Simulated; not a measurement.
## Optical response of a layer of H2PdO2 (model structure)

Wanted: the polarisability per area and the absorbance of a H2PdO2 (model structure) sheet. The structure is a model built here, which may or may not match a known phase.

Main program and level: unnamed code; DFT, PBE, plane-wave PAW, default files, scalar-relativistic, independent-particle optical response without local fields.

## 1. Set-up

The cell holds 5 atoms: 1 Pd, 2 O and 2 H. Cell: a = 3.289 Å, b = 3.289 Å, c = 32.102 Å, α = 90.0°, β = 90.0°, γ = 60.4°. All Ni replaced by Pd in a single layer of NiH2O2. Vacuum lies along c. The height across the vacuum is the one that the program set for its solve, not the one typed.

## 2. Relaxation

The structure was built or cut out here, so it is relaxed before any spectrum is computed.

This step: DFT, PBE, plane-wave PAW, default files, scalar-relativistic, relaxation.

Input file input.yaml:

```yaml
crystal:
  lattice:
    - [3.28853357, 0.0, 0.0]
    - [1.62457817, 2.85923046, 0.0]
    - [0.0, 0.0, 19.98172411]
  atoms:
    - { symbol: Pd, position: [0.33172704, 0.33172704, 0.5] }
    - { symbol: O, position: [0.66345408, 0.66345408, 0.44681887] }
    - { symbol: O, position: [0.0, 0.0, 0.55318113] }
    - { symbol: H, position: [0.66348674, 0.66348674, 0.3961361] }
    - { symbol: H, position: [0.99996735, 0.99996735, 0.6038639] }
  periodic: [true, true, false]
kpoints:
  mp_grid: { grid: [9, 9, 1] }
scf:
  occupations: { method: fermi_dirac, width: 0.05 }
hamiltonian:
  xc: pbe
  pseudopotentials: { kind: paw }
output:
  forces: true
  stress: true
relax:
  f_tol: 0.02
  max_steps: 50
  cell: {}
```

On the command line:

```
dft run input.yaml --threads 4 --pin off --max-ram 8192MiB --backend cpu --events-out ev --progress --plain --runs-dir out
```

Numbers of over 12 decimals in the logs are rounded to 6 here.

Log:

```text
Warning: crystal.periodic: the lattice vector that does not repeat stood 0.000° off the slab's normal, 19.982 Å along it as the deck builds it. The run solves the slab on a vector along the normal, 32.102 Å long, with every atom where it was (on the deck's vector they left 15.83 Å outside them, and the widest stretch free of ions among them is 1.06 Å). A fractional position that the run reports is one of the run's ce [...]
crystal.periodic: the lattice vector that does not repeat stood 0.000° off the slab's normal, 19.982 Å along it as the deck builds it. The run solves the slab on a vector along the normal, 32.102 Å long, with every atom where it was (on the deck's vector they left 15.83 Å outside them, and the widest stretch free of ions among them is 1.06 Å). A fractional position that the run reports is one of the run's cell, which [...]
Engine: dft, x86_64-unknown-linux-gnu
Pseudopotentials: kind: paw
Pseudopotential: Pd, paw, valence charge 18, recommended cutoff 420 eV (normal), Pd.paw
Pseudopotential: O, paw, valence charge 6, recommended cutoff 420 eV (normal), O.paw
Pseudopotential: H, paw, valence charge 1, recommended cutoff 420 eV (normal), H.paw
Functional definition: PBE
  parameter kappa = 0.804
  parameter beta = 0.066725
  exchange = pbe_x(kappa = kappa, mu = beta*pi^2/3)
  correlation = pbe_c(beta = beta)
Crystal: 5 atoms, lattice volume = 301.840 Å³
Basis set: ecut = 420 eV, 5999 PW (Γ), exchange–correlation on 48×48×432 points (8 copies of the dense FFT grid, shifted against one another)
Bands: 21, of which v1, the nominal top of the filled ones, is band 16 counted from 1 (15 counted from 0)
Symmetry: 4 space group operations
Space group: C2/m (ITA 12), of the structure as read, at distance tolerance 6.7e-5 Å
k-points: 25 of 81
Non-local potential: Pd, projectors of the file, l = 0: 2, l = 1: 2, l = 2: 2, l = 3: 1
Non-local potential: O, projectors of the file, l = 0: 2, l = 1: 2, l = 2: 1
Non-local potential: H, projectors of the file, l = 0: 2, l = 1: 1
PAW form: soft (Blöchl's): semilocal exchange-correlation on the pseudo side does not see the compensation charge
PAW one-centre angular grid: Pd, 590 points (default); XC on 64 Gauss nodes
PAW one-centre angular grid: O, 110 points (default); XC on 64 Gauss nodes
PAW one-centre angular grid: H, 110 points (default); XC on 64 Gauss nodes
Initial density: superposition of atomic densities (neutral atoms: chi_scale 0, normalization atom), corrected by the library's trained network
Initial wavefunctions: pseudopotential atomic-orbital guess
Functional: x = pbe(κ = 0.804, μ = 0.219515), c = pbe(β = 0.066725)
SCF iter   1: F=—  HF=-8136.584587 eV  |F-HF|=—  |Δ(HF+E_count)|=         —  Δρ=2.31e-3  dr2=1.24e-2  ethr=1.77e-3  ⟨swp⟩=9.0  Hψ=3350  notcnv=0
preconditioner: auto → LDOS  [metal: Δε(μ)=0.090 eV  Ē_g=10.396 eV  σ=0.050 eV  W_gap=0.37  n_scr=18 (ndim 8)  ℏωp=10.5 eV  f_vac=0.809  D(μ)=2.57/eV (n_scr^D=12)  β→1.0]
SCF iter   2: F=—  HF=-8136.585177 eV  |F-HF|=—  |Δ(HF+E_count)|=   5.90e-4  Δρ=7.62e-4  dr2=1.02e-3  ethr=3.87e-5  ⟨swp⟩=3.8  Hψ=1504  notcnv=0
SCF iter   3: F=—  HF=-8136.585394 eV  |F-HF|=—  |Δ(HF+E_count)|=   2.17e-4  Δρ=9.80e-4  dr2=9.11e-4  ethr=3.19e-6  ⟨swp⟩=2.2  Hψ=1051  notcnv=0
SCF iter   4: F=—  HF=-8136.585204 eV  |F-HF|=—  |Δ(HF+E_count)|=   1.90e-4  Δρ=2.33e-4  dr2=8.69e-5  ethr=2.85e-6  ⟨swp⟩=2.8  Hψ=1041  notcnv=0
SCF iter   5: F=—  HF=-8136.585218 eV  |F-HF|=—  |Δ(HF+E_count)|=   1.47e-5  Δρ=7.71e-5  dr2=2.18e-5  ethr=2.72e-7  ⟨swp⟩=1.8  Hψ=673  notcnv=0
SCF iter   6: F=—  HF=-8136.585241 eV  |F-HF|=—  |Δ(HF+E_count)|=   2.31e-5  Δρ=2.14e-5  dr2=1.04e-6  ethr=6.83e-8  ⟨swp⟩=2.6  Hψ=955  notcnv=0
SCF iter   7: F=-8136.585245 eV  HF=-8136.585245 eV  |F-HF|=1.02e-7  |Δ(HF+E_count)|=   3.18e-6  Δρ=4.61e-6  dr2=6.14e-8  ethr=3.13e-10  ⟨swp⟩=4.7  Hψ=2928  notcnv=0
SCF 1 converged in 7 iterations: F = -8136.585245 eV  dr2 = 6.14e-8
  greatest PAW one-centre occupation: 1.000 electrons in one spin orbital (limit 2), on the Pd atom at site 0 (counted from 0), in its partial waves of l = 0
relax step   1: F+E_penalty+E_count = -8136.58524476 eV  Δ(F+E_penalty+E_count) = +0.000e0 eV  max|allowed force component| = 1.298e0 eV/Å  Δτ_max = 0.0000 Å  P = +5.897 N/m  Ω = 301.840 Å³  fix = [c, alpha, beta]  reactions: c +0.000 N/m; alpha -0.000, beta -0.000 N/m/rad  (7 SCF iters, dr2 threshold 1.00e-7 eV, accepted)
Crystal: 5 atoms, lattice volume = 325.881 Å³
Basis set: ecut = 420 eV, 6351 PW (Γ), exchange–correlation on 48×48×432 points (8 copies of the dense FFT grid, shifted against one another)
Initial density: handed on by an earlier stage of this run
Initial wavefunctions: those handed on with the density
iter 1 solved again at ethr=7.01e-4 eV; its pass at ethr=3.10e-3 eV (dr2=2.24e-1 eV) is discarded
SCF iter   1: F=—  HF=-8136.851531 eV  |F-HF|=—  |Δ(HF+E_count)|=         —  Δρ=1.13e-2  dr2=2.26e-1  ethr=7.01e-4  ⟨swp⟩=1.5  Hψ=3438  notcnv=0
preconditioner: auto → LDOS  [metal: Δε(μ)=0.003 eV  Ē_g=10.218 eV  σ=0.050 eV  W_gap=0.02  n_scr=18 (ndim 8)  ℏωp=10.1 eV  f_vac=0.828  D(μ)=2.92/eV (n_scr^D=12)  β→1.0]
SCF iter   2: F=—  HF=-8136.819774 eV  |F-HF|=—  |Δ(HF+E_count)|=   3.18e-2  Δρ=4.78e-3  dr2=7.49e-2  ethr=7.01e-4  ⟨swp⟩=3.6  Hψ=1097  notcnv=0
SCF iter   3: F=—  HF=-8136.807910 eV  |F-HF|=—  |Δ(HF+E_count)|=   1.19e-2  Δρ=2.36e-3  dr2=2.33e-2  ethr=2.34e-4  ⟨swp⟩=2.8  Hψ=953  notcnv=0
SCF iter   4: F=—  HF=-8136.808937 eV  |F-HF|=—  |Δ(HF+E_count)|=   1.03e-3  Δρ=1.61e-3  dr2=7.50e-3  ethr=7.30e-5  ⟨swp⟩=2.8  Hψ=922  notcnv=0
SCF iter   5: F=—  HF=-8136.808206 eV  |F-HF|=—  |Δ(HF+E_count)|=   7.31e-4  Δρ=4.64e-4  dr2=5.07e-4  ethr=2.34e-5  ⟨swp⟩=2.8  Hψ=1040  notcnv=0
SCF iter   6: F=—  HF=-8136.808277 eV  |F-HF|=—  |Δ(HF+E_count)|=   7.11e-5  Δρ=1.51e-4  dr2=2.61e-5  ethr=1.58e-6  ⟨swp⟩=2.7  Hψ=1064  notcnv=0
SCF iter   7: F=—  HF=-8136.808263 eV  |F-HF|=—  |Δ(HF+E_count)|=   1.37e-5  Δρ=1.91e-5  dr2=1.17e-6  ethr=8.15e-8  ⟨swp⟩=3.0  Hψ=1136  notcnv=0
SCF iter   8: F=-8136.808266 eV  HF=-8136.808265 eV  |F-HF|=5.37e-7  |Δ(HF+E_count)|=   1.88e-6  Δρ=5.63e-6  dr2=8.55e-8  ethr=1.56e-9  ⟨swp⟩=5.8  Hψ=2106  notcnv=0
SCF 2 converged in 8 iterations: F = -8136.808266 eV  dr2 = 8.55e-8
  greatest PAW one-centre occupation: 0.999 electrons in one spin orbital (limit 2), on the Pd atom at site 0 (counted from 0), in its partial waves of l = 0
[...]
relax step   4: F+E_penalty+E_count = -8136.85727274 eV  Δ(F+E_penalty+E_count) = -1.323e-2 eV  max|allowed force component| = 3.690e-2 eV/Å  Δτ_max = 0.0562 Å  P = -0.126 N/m  Ω = 344.487 Å³  energy of the carried Pulay correction = -2.742e-2 eV  fix = [c, alpha, beta]  reactions: c -0.000 N/m; alpha +0.000, beta +0.000 N/m/rad  (7 SCF iters, dr2 threshold 5.00e-7 eV, accepted)
relax step   5: F+E_penalty+E_count = -8136.85755291 eV  Δ(F+E_penalty+E_count) = -2.802e-4 eV  max|allowed force component| = 5.103e-3 eV/Å  Δτ_max = 0.0083 Å  P = +0.000 N/m  Ω = 344.686 Å³  energy of the carried Pulay correction = -2.754e-2 eV  fix = [c, alpha, beta]  reactions: c +0.000 N/m; alpha -0.000, beta -0.000 N/m/rad  (7 SCF iters, dr2 threshold 8.51e-8 eV, accepted)
relax step   6: F+E_penalty+E_count = -8136.91855409 eV  Δ(F+E_penalty+E_count) = -6.100e-2 eV  max|allowed force component| = 8.754e-3 eV/Å  Δτ_max = 0.0000 Å  P = +0.941 N/m  Ω = 344.686 Å³  fix = [c, alpha, beta]  reactions: c +0.000 N/m; alpha -0.000, beta -0.000 N/m/rad  stress off target by 1.01e0 N/m on what of the cell is left free  SCF on the basis re-selected at this cell (its energy is not comparable with the rows above)  (9 SCF iters)
relax step   7: F+E_penalty+E_count = -8136.92086488 eV  Δ(F+E_penalty+E_count) = -2.311e-3 eV  max|allowed force component| = 2.069e-1 eV/Å  Δτ_max = 0.0267 Å  P = +0.148 N/m  Ω = 351.509 Å³  energy of the carried Pulay correction = -4.488e-3 eV  fix = [c, alpha, beta]  reactions: c +0.000 N/m; alpha -0.000, beta -0.000 N/m/rad  (7 SCF iters, dr2 threshold 5.00e-7 eV, accepted)
relax step   8: F+E_penalty+E_count = -8136.92128450 eV  Δ(F+E_penalty+E_count) = -4.196e-4 eV  max|allowed force component| = 7.764e-3 eV/Å  Δτ_max = 0.0096 Å  P = -0.016 N/m  Ω = 352.964 Å³  energy of the carried Pulay correction = -5.532e-3 eV  fix = [c, alpha, beta]  reactions: c +0.000 N/m; alpha +0.000, beta +0.000 N/m/rad  (6 SCF iters, dr2 threshold 5.00e-7 eV, accepted)
relax step   9: F+E_penalty+E_count = -8136.92130689 eV  Δ(F+E_penalty+E_count) = -2.239e-5 eV  max|allowed force component| = 4.286e-3 eV/Å  Δτ_max = 0.0035 Å  P = -0.026 N/m  Ω = 353.100 Å³  energy of the carried Pulay correction = -5.632e-3 eV  fix = [c, alpha, beta]  reactions: c +0.000 N/m; alpha +0.000, beta +0.000 N/m/rad  (6 SCF iters, dr2 threshold 9.79e-9 eV, accepted)
relax step  10: F+E_penalty+E_count = -8136.92137973 eV  Δ(F+E_penalty+E_count) = -7.284e-5 eV  max|allowed force component| = 1.226e-2 eV/Å  Δτ_max = 0.0191 Å  P = -0.007 N/m  Ω = 353.274 Å³  energy of the carried Pulay correction = -5.759e-3 eV  fix = [c, alpha, beta]  reactions: c -0.000 N/m; alpha +0.000, beta +0.000 N/m/rad  (7 SCF iters, dr2 threshold 1.08e-8 eV, accepted)
relax step  11: F+E_penalty+E_count = -8136.92790390 eV  Δ(F+E_penalty+E_count) = -6.524e-3 eV  max|allowed force component| = 1.160e-2 eV/Å  Δτ_max = 0.0000 Å  P = +0.026 N/m  Ω = 353.274 Å³  fix = [c, alpha, beta]  reactions: c +0.000 N/m; alpha -0.000, beta -0.000 N/m/rad  stress off target by 7.64e-2 N/m on what of the cell is left free  SCF on the basis re-selected at this cell (its energy is not comparable with the rows above)  (8 SCF iters)
relax step  12: F+E_penalty+E_count = -8136.92792385 eV  Δ(F+E_penalty+E_count) = -1.995e-5 eV  max|allowed force component| = 7.472e-3 eV/Å  Δτ_max = 0.0012 Å  P = -0.003 N/m  Ω = 353.440 Å³  energy of the carried Pulay correction = -9.870e-5 eV  fix = [c, alpha, beta]  reactions: c +0.000 N/m; alpha +0.000, beta +0.000 N/m/rad  (5 SCF iters, dr2 threshold 7.29e-9 eV, accepted)
iter 1 solved again at ethr=6.77e-7 eV; its pass at ethr=3.10e-3 eV (dr2=2.17e-4 eV) is discarded
SCF iter   1: F=—  HF=-8136.927531 eV  |F-HF|=—  |Δ(HF+E_count)|=         —  Δρ=2.42e-5  dr2=9.33e-8  ethr=6.77e-7  ⟨swp⟩=4.4  Hψ=4974  notcnv=0
eigensolver tolerance schedule: the retry pair's looser diagonalisation over-reported the residual by 2321.49 of it (diagonalisation noise at 1.03 of the residual, at the tolerance the schedule requests for it); recorded, not acted on — ethr = c·dr2/N_el stays at c = 1.0e-1
preconditioner: auto → LDOS  [metal: Δε(μ)=0.012 eV  Ē_g=10.035 eV  σ=0.050 eV  W_gap=0.06  n_scr=18 (ndim 8)  ℏωp=9.7 eV  f_vac=0.829  D(μ)=2.33/eV (n_scr^D=10)  β→1.0]
SCF iter   2: F=—  HF=-8136.928095 eV  |F-HF|=—  |Δ(HF+E_count)|=   5.64e-4  Δρ=3.15e-6  dr2=1.78e-8  ethr=2.92e-10  ⟨swp⟩=4.3  Hψ=1789  notcnv=0
SCF iter   3: F=—  HF=-8136.928094 eV  |F-HF|=—  |Δ(HF+E_count)|=   1.33e-6  Δρ=7.00e-7  dr2=5.74e-10  ethr=5.56e-11  ⟨swp⟩=2.2  Hψ=915  notcnv=0
SCF iter   4: F=—  HF=-8136.928095 eV  |F-HF|=—  |Δ(HF+E_count)|=   1.34e-6  Δρ=2.27e-7  dr2=1.00e-10  ethr=1.79e-12  ⟨swp⟩=3.0  Hψ=1161  notcnv=0
SCF iter   5: F=-8136.928095 eV  HF=-8136.928095 eV  |F-HF|=1.06e-8  |Δ(HF+E_count)|=   5.84e-8  Δρ=4.63e-8  dr2=6.24e-12  ethr=1.00e-12  ⟨swp⟩=8.0  Hψ=2850  notcnv=0
SCF 13 converged in 5 iterations: F = -8136.928095 eV  dr2 = 6.24e-12
relax step  13: F+E_penalty+E_count = -8136.92809514 eV  Δ(F+E_penalty+E_count) = -1.713e-4 eV  max|allowed force component| = 7.376e-3 eV/Å  Δτ_max = 0.0000 Å  P = -0.003 N/m  Ω = 353.440 Å³  fix = [c, alpha, beta]  reactions: c +0.000 N/m; alpha +0.000, beta +0.000 N/m/rad  stress off target by 1.91e-2 N/m on what of the cell is left free  SCF on the basis re-selected at this cell (its energy is not comparable with the rows above)  (5 SCF iters)
basis re-selected at this cell: Δ(F+E_penalty+E_count) = -1.713e-4 eV, ΔP = +0.001 N/m vs the last step (what re-selecting the basis moved, of the pressure what is left beyond the Pulay correction that the steps carried, after the strain that the cell walked since its last selection, with what the two solves' SCF thresholds leave and, on support functions, any second-order correction that the steps lacked; it is no m [...]
SCF converged after 5 iterations
Free energy (F): -8136.928095 eV
Harris-Foulkes:  -8136.928095 eV  (|F-HF|=1.06e-8)
Internal energy: -8136.909192 eV  (E = F + TS)
E sigma→0 (E₀):  -8136.918644 eV
Entropy (-TS):   -0.018903 eV (-3.781 meV/atom)
Fermi energy:    -2.508606 eV
--- Per-component energies (eV) ---
  E_band       = -713.142235
  E_kinetic    = 885.114761
  E_local      = -62845.842899  (includes V_loc(G=0)·N_el)
  E_nonlocal   = 319.472262
  E_hartree    = 30873.496454
  E_xc         = -330.163246
  E_vxc        = -417.574514  (∫ρ·V_xc dr)
  E_paw        = -4067.192152  (= ΣΔE_a)
  E_vpaw       = -401.307652  (= ΣTr[D̂ρ^β])
  E_aug_tail   = 0.002471  (compensation charges beyond the density's cutoff)
  E_ewald      = 27028.203158
  E_smearing   = -0.018903  (= −TS)
  E_closure    = -0.000000  (closes the sum)
  Σ components = -8136.928095   (vs F -8136.928095, Δ=0.00e0)
--- Forces (eV/Å), atoms counted from 1 ---
  atom   1  Pd    -0.00000000    -0.00000000     0.00000000
  atom   2  O      0.00737564     0.00429232     0.00375091
  atom   3  O     -0.00737564    -0.00429232    -0.00375091
  atom   4  H     -0.00145667    -0.00084772    -0.00461587
  atom   5  H      0.00145667     0.00084772     0.00461587
  max |Σ_I F_I| component: 0.00e0 eV/Å
--- 2D stress c σ (N/m, compression-positive) ---
       -0.010732      -0.014309      -0.000000
       -0.014309       0.005528       0.000000
       -0.000000       0.000000       0.000000
  P = ½ c Tr σ = -0.0026 N/m
--- Relaxed structure (10 steps of the walk, 10 accepted, 3 SCFs on fresh bases) ---
  F+E_penalty+E_count = -8136.92809514 eV   max|allowed force component| = 7.376e-3 eV/Å   (the final SCF, on the basis selected at the relaxed cell)
  cell:  # Å, volume = 353.4403 Å³
    - [3.526123, -0.058160, 0]
    - [1.691383, 3.094535, 0]
    - [0, 0, 32.101519]
  atoms:
    - { symbol: Pd, position: [0.331727, 0.331727, 0.311227] }
    - { symbol: O, position: [0.659061, 0.659061, 0.283704] }
    - { symbol: O, position: [0.00439309, 0.00439309, 0.338750] }
    - { symbol: H, position: [0.654484, 0.654484, 0.253305] }
    - { symbol: H, position: [1.008970, 1.008970, 0.369150] }
```

The job ended after 12 s (4 threads of AMD EPYC 9B45 (Zen 5), shared host; peak memory 0.75 GiB).

With the open boundary the program solves in a cell lengthened to 32.1 Å along the normal; volumes below are of that cell.

The steps of the relaxation:

```csv
step,energy less that of the first step (eV),largest force component (eV/Å),volume (Å³)
1,0.0000,1.2978,301.84
2,-0.2230,0.5806,325.88
3,-0.2588,0.2265,350.40
4,-0.2720,0.0369,344.49
5,-0.2723,0.0051,344.69
6*,-0.3333,0.0088,344.69
7,-0.3356,0.2069,351.51
8,-0.3360,0.0078,352.96
9,-0.3361,0.0043,353.10
10,-0.3361,0.0123,353.27
11*,-0.3427,0.0116,353.27
12,-0.3427,0.0075,353.44
13*,-0.3428,0.0074,353.44
```

Relaxation steps marked * repeat the geometry before them on a plane-wave basis chosen anew for their cell, so energy and pressure can jump there.

The run keeps the 4 symmetry operations that it works with, so distortions that break them were not tested.

```
cell as run  before  after  change
      a (Å)   3.289  3.527  +7.2 %
      b (Å)   3.289  3.527  +7.2 %
      γ (°)   60.40  62.29  +3.1 %
```

The atoms that moved most (Å, along periodic axes as changes of fractional coordinates times the final cell, across vacuum about the mean position):

| atom | dx | dy | dz | length |
| --- | --- | --- | --- | --- |
| H5 | 0.047 | 0.027 | -0.216 | 0.223 |
| H4 | -0.047 | -0.027 | 0.216 | 0.223 |
| O3 | 0.023 | 0.013 | -0.179 | 0.181 |
| O2 | -0.023 | -0.013 | 0.179 | 0.181 |

Final coordinates:

```xyz
5
Lattice="3.5261 -0.0582 0.0000 1.6914 3.0945 0.0000 0.0000 0.0000 32.1015" Properties=species:S:1:pos:R:3
Pd    1.7308    1.0072    9.9909
O     3.4387    2.0012    9.1073
O     0.0229    0.0133   10.8744
H     3.4148    1.9873    8.1315
H     5.2643    3.0636   11.8503
```

The relaxation ends with a largest force component of 0.0074 eV/Å.

(Continued in part 2 of 2.)

[Logs are printed without paths, hosts, clocks, repeated set-up lines and the standing remarks that a program may print on its own settings, such as how far it seeks lower states.]

[Hosts, paths, dates, database ids (printed as entryN), source tags and the programs' standing remarks are cut or masked in the printed files.]
